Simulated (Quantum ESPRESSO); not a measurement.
# Calculated records

## Mn3ZnC: energy against a fixed spin moment

The structure is cubic, space group Pm-3m (No. 221). The conventional cell has a = 3.876 Å, b = 3.876 Å, c = 3.876 Å, α = 90.00°, β = 90.00°, γ = 90.00°. Nearest to Mn lie 2 C at 1.94 Å and 8 Mn at 2.74 Å and 4 Zn at 2.74 Å. Nearest to Zn lie 12 Mn at 2.74 Å. Nearest to C lie 6 Mn at 1.94 Å. Farther neighbours are not listed.

| Item | Value |
| --- | --- |
| method | PBE; plane waves with GBRV 1.5 PBE potentials, no spin-orbit coupling (and 1 further level or step) |
| program | Quantum ESPRESSO 7.5 |
| settings of one run | GBRV 1.5 PBE, cutoff 544.23 eV, 8×8×8 k-mesh, 50 bands, fermi-dirac occupations, smearing width 0.1 eV, collinear spin, SCF threshold 5.00e-7, starting moments 3.5 3.5 3.5 0 0 μB |
| cost | 8 runs, 10 min in all on 2 MPI ranks of Arm Neoverse V1, shared host (the runs of this entry) |
| notes | The run is spin-polarised, with a total moment of 6.92 μB a cell (absolute 7.75). All runs start parallel; opposed orders may lie lower. |
| moment of the free run | 6.93 μB a cell |
| energy at zero total moment | 862 meV a cell over the lowest |
| ΔE/ΔM² from the lowest point to 7.79 and to 6.23 μB | 125 and 71 meV/μB² |

At zero total moment the site moments vanish, so the 862 meV a cell is the energy of forming them. The points show one minimum alone.

[Hosts, paths, dates, database ids (printed as entryN), source tags and the programs' standing remarks are cut or masked in the printed files.]

[Where a cell is said to come from a database of computed structures, the database is the Materials Project.]
